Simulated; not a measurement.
Consider TiS2 (P-3m1).

The database entry behind the starting cell is an old determination (1949), so it need not match the best structure at ambient conditions.

```cif
data_structure
_symmetry_space_group_name_H-M 'P 1'
_symmetry_Int_Tables_number 1
_cell_length_a 3.4120
_cell_length_b 3.4120
_cell_length_c 5.6950
_cell_angle_alpha 90.000
_cell_angle_beta 90.000
_cell_angle_gamma 120.000
_cell_volume 57.42
loop_
_atom_site_label
_atom_site_type_symbol
_atom_site_fract_x
_atom_site_fract_y
_atom_site_fract_z
_atom_site_occupancy
Ti1 Ti 0.00000 0.00000 0.00000 1
S2 S 0.33333 0.66667 0.25000 1
S3 S 0.66667 0.33333 0.75000 1
```

The cell and positions come from the Crystallography Open Database and are kept as given unless a step says otherwise. The program's search for lower electronic states was switched off, so nothing shows that the state found is the lowest. PAW set soft_2, made with PBE.

A constrained-RPA run (non-magnetic LDA; Ti t2g + anion p, bands v6 to c3, 6×6×4 mesh, medium accuracy) builds 9 functions on bands 7.4 eV wide, with 12.0 electrons in the window. The bare on-site interaction is 16.0 eV and the bare J 0.58 eV.

Q: Estimate U, U′ and J.

On the Ti t2g shell, U = 4.45 eV (28 % of the bare value), U′ = 3.52 eV, J = 0.46 eV.

The parent state is non-magnetic and the interaction static (zero frequency); U depends on the window and the orbitals, so it belongs to this model alone. A window that holds the anion p bands defines a model with explicit ligands; its U belongs to that model and is not the U of DFT+U.

The run (SCF and constrained RPA, LDA, TiS2, 3 atoms, k-mesh 12×12×4, cutoff 420 eV, screening k-mesh 6×6×4) took 18 min on 4 threads of Arm Neoverse V1, shared host.

[Paths, hosts, dates, memory and timing lines, banners, echoed tables and standing remarks are left out of the program output.]

[Logs are printed without paths, hosts, clocks, repeated set-up lines and the standing remarks that a program may print on its own settings, such as how far it seeks lower states.]

[Runs of the session that timed out or met a known fault of the program may be left out.]

[Hosts, paths, dates, database ids (printed as entryN), source tags and the programs' standing remarks are cut or masked in the printed files.]
